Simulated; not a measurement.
# Preparing LaNbO4 (I4_1/a) as a host crystal, part 4 of 4

Before any defect goes in: LaNbO4 (I4_1/a) at rest, and how it screens a charge.

Plane-wave PAW DFT, LDA; relaxation of the host's cell and atoms (the session's first sound run).

So far. Step 3 (Dielectric tensors of the host): The principal values of the electronic dielectric tensor are 4.71, 4.92 and 4.92. The principal values of the static dielectric tensor are 14.73, 22.11 and 22.11.

### 7. Defect free supercell relaxed from displaced atoms

This step: plane-wave PAW DFT, LDA; relaxation of the defect-free supercell from random displacements, a test of the host's stability.

Contents of pristine.rattled/input.yaml:

```yaml
crystal:
  lattice:
    - [5.3268257964, 5.3268257964, 0.0]
    - [-5.3268257964, 5.3268257964, 0.0]
    - [0.0, 0.0, 11.3148860869]
  atoms:
    - { symbol: La, position: [0.0, 0.0, 0.0] }
    - { symbol: La, position: [0.0, 0.5, 0.5] }
    - { symbol: La, position: [0.5, 0.0, 0.5] }
    - { symbol: La, position: [0.5, 0.5, 0.0] }
    - { symbol: La, position: [0.25, 0.25, 0.25] }
    - { symbol: La, position: [0.25, 0.75, 0.75] }
    - { symbol: La, position: [0.75, 0.25, 0.75] }
    - { symbol: La, position: [0.75, 0.75, 0.25] }
    - { symbol: Nb, position: [0.0, 0.0, 0.5] }
    - { symbol: Nb, position: [0.0, 0.5, 0.0] }
    - { symbol: Nb, position: [0.5, 0.0, 0.0] }
    - { symbol: Nb, position: [0.5, 0.5, 0.5] }
    - { symbol: Nb, position: [0.25, 0.25, 0.75] }
    - { symbol: Nb, position: [0.25, 0.75, 0.25] }
    - { symbol: Nb, position: [0.75, 0.25, 0.25] }
    - { symbol: Nb, position: [0.75, 0.75, 0.75] }
    - { symbol: O, position: [0.2047196796, 0.0356139733, 0.4112414399] }
    - { symbol: O, position: [0.2047196796, 0.5356139733, 0.9112414399] }
    - { symbol: O, position: [0.7047196796, 0.0356139733, 0.9112414399] }
    - { symbol: O, position: [0.7047196796, 0.5356139733, 0.4112414399] }
    - { symbol: O, position: [0.2143860267, 0.4547196796, 0.6612414399] }
    - { symbol: O, position: [0.2143860267, 0.9547196796, 0.1612414399] }
    - { symbol: O, position: [0.7143860267, 0.4547196796, 0.1612414399] }
    - { symbol: O, position: [0.7143860267, 0.9547196796, 0.6612414399] }
    - { symbol: O, position: [0.2856139733, 0.0452803204, 0.6612414399] }
    - { symbol: O, position: [0.2856139733, 0.5452803204, 0.1612414399] }
    - { symbol: O, position: [0.7856139733, 0.0452803204, 0.1612414399] }
    - { symbol: O, position: [0.7856139733, 0.5452803204, 0.6612414399] }
    - { symbol: O, position: [0.2952803204, 0.4643860267, 0.4112414399] }
    - { symbol: O, position: [0.2952803204, 0.9643860267, 0.9112414399] }
    - { symbol: O, position: [0.7952803204, 0.4643860267, 0.9112414399] }
    - { symbol: O, position: [0.7952803204, 0.9643860267, 0.4112414399] }
    - { symbol: O, position: [0.4547196796, 0.2856139733, 0.8387585601] }
    - { symbol: O, position: [0.4547196796, 0.7856139733, 0.3387585601] }
    - { symbol: O, position: [0.9547196796, 0.2856139733, 0.3387585601] }
    - { symbol: O, position: [0.9547196796, 0.7856139733, 0.8387585601] }
    - { symbol: O, position: [0.4643860267, 0.2047196796, 0.0887585601] }
    - { symbol: O, position: [0.4643860267, 0.7047196796, 0.5887585601] }
    - { symbol: O, position: [0.9643860267, 0.2047196796, 0.5887585601] }
    - { symbol: O, position: [0.9643860267, 0.7047196796, 0.0887585601] }
    - { symbol: O, position: [0.0356139733, 0.2952803204, 0.0887585601] }
    - { symbol: O, position: [0.0356139733, 0.7952803204, 0.5887585601] }
    - { symbol: O, position: [0.5356139733, 0.2952803204, 0.5887585601] }
    - { symbol: O, position: [0.5356139733, 0.7952803204, 0.0887585601] }
    - { symbol: O, position: [0.0452803204, 0.2143860267, 0.8387585601] }
    - { symbol: O, position: [0.0452803204, 0.7143860267, 0.3387585601] }
    - { symbol: O, position: [0.5452803204, 0.2143860267, 0.3387585601] }
    - { symbol: O, position: [0.5452803204, 0.7143860267, 0.8387585601] }
basis:
  ecutwfc: 700
  xc_grid: 2
hamiltonian:
  xc: lda
kpoints:
  mp_grid: { grid: [1, 1, 1] }
scf:
  occupations: { method: fermi_dirac, width: 0.01 }
  max_iter: 80
output:
  forces: true
relax:
  f_tol: 0.01
  max_steps: 120
  random_displacement: { amplitude: 0.08, seed: 57 }
checkpoint:
  write: "../pristine.rattled.run"
  compress: false
  write_wavefunctions: false
  write_every: 100000
```

Launch:

```console
> dft run input.yaml --threads 4 --pin off --max-ram 7536MiB --backend cpu --events-out ev --progress --plain --runs-dir out
```

Numbers of over 12 decimals in the logs are rounded to 6 here.

What it wrote:

```text
[...]
Crystal: 48 atoms, lattice volume = 642.121 Å³
Basis set: ecut = 700 eV, 27045 PW (Γ), exchange–correlation on 144×144×200 points (8 copies of the dense FFT grid, shifted against one another)
Bands: 240, of which v1, the nominal top of the filled ones, is band 192 counted from 1 (191 counted from 0)
Symmetry: 1 space group operations
k-points: 1
[...]
SCF iter   1: F=—  HF=-101988.124484 eV  |F-HF|=—  |Δ(HF+E_count)|=         —  Δρ=1.65e-2  dr2=1.59e0  ethr=1.77e-3  ⟨swp⟩=6.0  Hψ=1014  notcnv=0  defer=2
[...]
SCF iter   8: F=-101987.761960 eV  HF=-101987.761960 eV  |F-HF|=9.00e-8  |Δ(HF+E_count)|=   5.18e-6  Δρ=1.31e-5  dr2=9.89e-7  ethr=6.51e-10  ⟨swp⟩=3.0  Hψ=821  notcnv=0
SCF 1 converged in 8 iterations: F = -101987.761960 eV  dr2 = 9.89e-7
[...]
relax step   1: F+E_penalty+E_count = -101987.76195972 eV  Δ(F+E_penalty+E_count) = +0.000e0 eV  max|allowed force component| = 4.834e0 eV/Å  Δτ_max = 0.0000 Å  (8 SCF iters, dr2 threshold 2.50e-6 eV, accepted)
[...]
relax step   2: F+E_penalty+E_count = -101989.08046725 eV  Δ(F+E_penalty+E_count) = -1.319e0 eV  max|allowed force component| = 1.660e0 eV/Å  Δτ_max = 0.1945 Å  (7 SCF iters, dr2 threshold 1.00e-4 eV, accepted)
relax step   3: F+E_penalty+E_count = -101990.20673569 eV  Δ(F+E_penalty+E_count) = -1.126e0 eV  max|allowed force component| = 2.541e-1 eV/Å  Δτ_max = 0.1277 Å  (7 SCF iters, dr2 threshold 1.00e-4 eV, accepted)
relax step   4: F+E_penalty+E_count = -101990.24491455 eV  Δ(F+E_penalty+E_count) = -3.818e-2 eV  max|allowed force component| = 1.060e-2 eV/Å  Δτ_max = 0.0646 Å  (7 SCF iters, dr2 threshold 4.04e-6 eV, accepted)
relax step   5: F+E_penalty+E_count = -101990.24491457 eV  Δ(F+E_penalty+E_count) = -2.136e-8 eV  max|allowed force component| = 1.050e-2 eV/Å  Δτ_max = 0.0000 Å  (3 SCF iters, accepted)
SCF iter   1: F=—  HF=-101990.245226 eV  |F-HF|=—  |Δ(HF+E_count)|=         —  Δρ=5.89e-4  dr2=1.02e-3  ethr=2.88e-6  ⟨swp⟩=5.0  Hψ=487  notcnv=0  defer=40
[...]
SCF iter   7: F=-101990.245267 eV  HF=-101990.245267 eV  |F-HF|=3.96e-9  |Δ(HF+E_count)|=   2.63e-8  Δρ=1.20e-6  dr2=9.63e-9  ethr=2.60e-11  ⟨swp⟩=4.0  Hψ=692  notcnv=0
SCF 6 converged in 7 iterations: F = -101990.245267 eV  dr2 = 9.63e-9
relax step   6: F+E_penalty+E_count = -101990.24526740 eV  Δ(F+E_penalty+E_count) = -3.528e-4 eV  max|allowed force component| = 1.746e-3 eV/Å  Δτ_max = 0.0085 Å  (7 SCF iters, accepted)
SCF converged after 7 iterations
Free energy (F): -101990.245267 eV
[...]
Internal energy: -101990.245267 eV  (E = F + TS)
E sigma→0 (E₀):  -101990.245267 eV
Fermi energy:    11.081948 eV
[...]
--- Forces (eV/Å), atoms counted from 1 ---
  atom   1  La    -0.00055325     0.00085695     0.00020275
  atom   2  La     0.00019761    -0.00001983    -0.00130886
  atom   3  La     0.00024949     0.00045401    -0.00015116
  atom   4  La    -0.00149824     0.00039339     0.00101106
  atom   5  La    -0.00074727    -0.00007094    -0.00023697
  atom   6  La     0.00040955    -0.00085879    -0.00105815
  atom   7  La     0.00069216     0.00054397    -0.00050195
  atom   8  La    -0.00060047     0.00030029     0.00072475
  atom   9  Nb    -0.00076626    -0.00004906    -0.00151798
  atom  10  Nb     0.00166703     0.00025542    -0.00004751
  atom  11  Nb    -0.00020829     0.00029678    -0.00006292
  atom  12  Nb     0.00001608    -0.00021625    -0.00094639
  atom  13  Nb    -0.00089385    -0.00028807    -0.00041672
  atom  14  Nb    -0.00002080     0.00057714     0.00128503
  atom  15  Nb     0.00082107     0.00083487     0.00110319
  atom  16  Nb    -0.00174549    -0.00117500    -0.00051731
  atom  17  O      0.00025495    -0.00022361    -0.00066249
  atom  18  O      0.00029704     0.00036867    -0.00031029
  atom  19  O     -0.00012255    -0.00004253    -0.00009389
  atom  20  O      0.00058006     0.00041564    -0.00004872
  atom  21  O     -0.00060736     0.00020326     0.00034101
  atom  22  O      0.00046086     0.00017217    -0.00072549
  atom  23  O      0.00037984     0.00000397    -0.00057675
  atom  24  O      0.00035654    -0.00048566     0.00031362
  atom  25  O      0.00003185     0.00099550     0.00005842
  atom  26  O      0.00075081    -0.00063117    -0.00052149
  atom  27  O      0.00021875     0.00048170    -0.00114951
  atom  28  O     -0.00111041     0.00001770     0.00014818
  atom  29  O     -0.00020641    -0.00060368    -0.00068383
  atom  30  O      0.00029164     0.00006703    -0.00014526
  atom  31  O     -0.00010506    -0.00038119    -0.00039148
  atom  32  O      0.00003735    -0.00024608    -0.00085712
  atom  33  O     -0.00029009    -0.00027500     0.00050914
  atom  34  O      0.00013368    -0.00019463     0.00127867
  atom  35  O      0.00035754    -0.00009998     0.00033641
  atom  36  O     -0.00049138     0.00091478    -0.00001743
  atom  37  O      0.00055435    -0.00069571    -0.00086393
  atom  38  O     -0.00043867     0.00022784     0.00123699
  atom  39  O     -0.00003024    -0.00011476     0.00069977
  atom  40  O      0.00041037    -0.00052427    -0.00003594
  atom  41  O     -0.00023795    -0.00010176     0.00030826
  atom  42  O     -0.00025351    -0.00029262     0.00038846
  atom  43  O      0.00094895    -0.00013704     0.00121937
  atom  44  O     -0.00003258    -0.00020956     0.00045882
  atom  45  O     -0.00067445    -0.00063411     0.00158391
  atom  46  O      0.00151510    -0.00040561    -0.00023904
  atom  47  O      0.00088749     0.00022866    -0.00035201
  atom  48  O     -0.00086377     0.00035914     0.00122241
  max |Σ_I F_I| component: 2.18e-5 eV/Å
--- Relaxed structure (6 steps of the walk, 6 accepted, 0 SCFs on fresh bases) ---
  F+E_penalty+E_count = -101990.24526740 eV   max|allowed force component| = 1.746e-3 eV/Å
  atoms:
    - { symbol: La, position: [0.000736, -0.000309, 0.000908] }
    - { symbol: La, position: [0.000696, 0.499680, 0.500912] }
    - { symbol: La, position: [0.500697, -0.000331, 0.500904] }
    - { symbol: La, position: [0.500747, 0.499661, 0.000895] }
    - { symbol: La, position: [0.250684, 0.249718, 0.250919] }
    - { symbol: La, position: [0.250772, 0.749646, 0.750924] }
    - { symbol: La, position: [0.750728, 0.249640, 0.750910] }
    - { symbol: La, position: [0.750699, 0.749718, 0.250914] }
    - { symbol: Nb, position: [0.000680, -0.000387, 0.500953] }
    - { symbol: Nb, position: [0.000763, 0.499764, 0.000924] }
    - { symbol: Nb, position: [0.500771, -0.000255, 0.000933] }
    - { symbol: Nb, position: [0.500657, 0.499621, 0.500917] }
    - { symbol: Nb, position: [0.250800, 0.249631, 0.750884] }
    - { symbol: Nb, position: [0.250621, 0.749724, 0.250888] }
    - { symbol: Nb, position: [0.750608, 0.249739, 0.250894] }
    - { symbol: Nb, position: [0.750846, 0.749619, 0.750894] }
    - { symbol: O, position: [0.205602, 0.038775, 0.413909] }
    - { symbol: O, position: [0.205709, 0.538618, 0.913834] }
    - { symbol: O, position: [0.705709, 0.038624, 0.913840] }
    - { symbol: O, position: [0.705589, 0.538746, 0.413879] }
    - { symbol: O, position: [0.211795, 0.454580, 0.663822] }
    - { symbol: O, position: [0.211700, 0.954711, 0.163853] }
    - { symbol: O, position: [0.711699, 0.454716, 0.163849] }
    - { symbol: O, position: [0.711792, 0.954579, 0.663847] }
    - { symbol: O, position: [0.289700, 0.044647, 0.663842] }
    - { symbol: O, position: [0.289667, 0.544784, 0.163832] }
    - { symbol: O, position: [0.789669, 0.044773, 0.163861] }
    - { symbol: O, position: [0.789767, 0.544640, 0.663852] }
    - { symbol: O, position: [0.295720, 0.460781, 0.413816] }
    - { symbol: O, position: [0.295838, 0.960640, 0.913885] }
    - { symbol: O, position: [0.795834, 0.460630, 0.913883] }
    - { symbol: O, position: [0.795737, 0.960736, 0.413867] }
    - { symbol: O, position: [0.455708, 0.288548, 0.838018] }
    - { symbol: O, position: [0.455611, 0.788846, 0.337856] }
    - { symbol: O, position: [0.955589, 0.288840, 0.337876] }
    - { symbol: O, position: [0.955724, 0.788513, 0.838054] }
    - { symbol: O, position: [0.461838, 0.204673, 0.088054] }
    - { symbol: O, position: [0.461659, 0.704624, 0.587896] }
    - { symbol: O, position: [0.961655, 0.204633, 0.587916] }
    - { symbol: O, position: [0.961825, 0.704691, 0.088040] }
    - { symbol: O, position: [0.039785, 0.294755, 0.087899] }
    - { symbol: O, position: [0.039640, 0.794675, 0.588054] }
    - { symbol: O, position: [0.539612, 0.294691, 0.588017] }
    - { symbol: O, position: [0.539799, 0.794733, 0.087892] }
    - { symbol: O, position: [0.045824, 0.210545, 0.837866] }
    - { symbol: O, position: [0.045725, 0.710864, 0.338044] }
    - { symbol: O, position: [0.545712, 0.210829, 0.338040] }
    - { symbol: O, position: [0.545851, 0.710511, 0.837859] }
```

Wall time 34 s (4 threads of Intel Xeon Platinum 8259CL at 2.50GHz (Skylake/Cascade Lake), shared host); peak memory 1.6 GiB; 2 min of CPU time.

The steps of the relaxation:

| step | energy less that of the first step (eV) | largest force component (eV/Å) |
| --- | --- | --- |
| 1 | 0.0000 | 4.8344 |
| 2 | -1.3185 | 1.6597 |
| 3 | -2.4448 | 0.2541 |
| 4 | -2.4830 | 0.0106 |
| 5 | -2.4830 | 0.0105 |
| 6 | -2.4833 | 0.0017 |

The atoms that moved most (Å, from the sites as typed, ahead of the random displacement, the mean shift of all atoms taken out):

| atom | dx | dy | dz | length |
| --- | --- | --- | --- | --- |
| O48 | 0.018 | -0.020 | -0.020 | 0.034 |
| O34 | -0.018 | 0.020 | -0.020 | 0.034 |
| O35 | -0.018 | 0.020 | -0.020 | 0.034 |
| O45 | 0.018 | -0.020 | -0.020 | 0.034 |
| O44 | 0.020 | 0.017 | -0.020 | 0.033 |
| O17 | -0.018 | 0.019 | 0.020 | 0.033 |
| O38 | -0.020 | -0.017 | -0.020 | 0.033 |
| O41 | 0.019 | 0.017 | -0.020 | 0.033 |

The relaxation ends 52 meV an atom lower than the displaced start, with a largest force component of 0.0017 eV/Å.

### 8. Summary of results

```json
{
 "primitive cell vectors, lengths": "6.797, 6.797, 6.797 Å",
 "electronic dielectric constant": "principal values (4.71, 4.92, 4.92)",
 "static dielectric constant": "principal values (14.73, 22.11, 22.11)",
 "gap on the k-mesh of the response run (PBEsol)": "4.16 eV",
 "supercell relaxed in its symmetry less the displaced and relaxed one": "0.000 eV",
 "energy an atom at the zone centre alone less that on the dense mesh": "0.031 eV"
}
```

In words: Step 6: First to last step the energy falls by 0.054 eV; the largest move, 0.032 Å, is that of O36 and 31 other atoms alike. Step 7: The energy fell by 2.483 eV from the randomly displaced start; against the sites as typed, O48 ends farthest off, by 0.03 Å, once the mean shift is taken out. The displaced cell ends within 0.01 eV of the symmetric one relaxed in its symmetry, so no lower structure shows in this supercell. The k-mesh can miss the band edges, so this gap is an upper bound at this level. All at zero temperature.

[Logs are printed without paths, hosts, clocks, repeated set-up lines and the standing remarks that a program may print on its own settings, such as how far it seeks lower states.]

[Hosts, paths, dates, database ids (printed as entryN), source tags and the programs' standing remarks are cut or masked in the printed files.]

[Runs of the host that timed out are not shown.]

[For some hosts the program warned that the k-mesh of the response run may be too coarse for force constants and the static dielectric constant; such warnings are not always shown.]
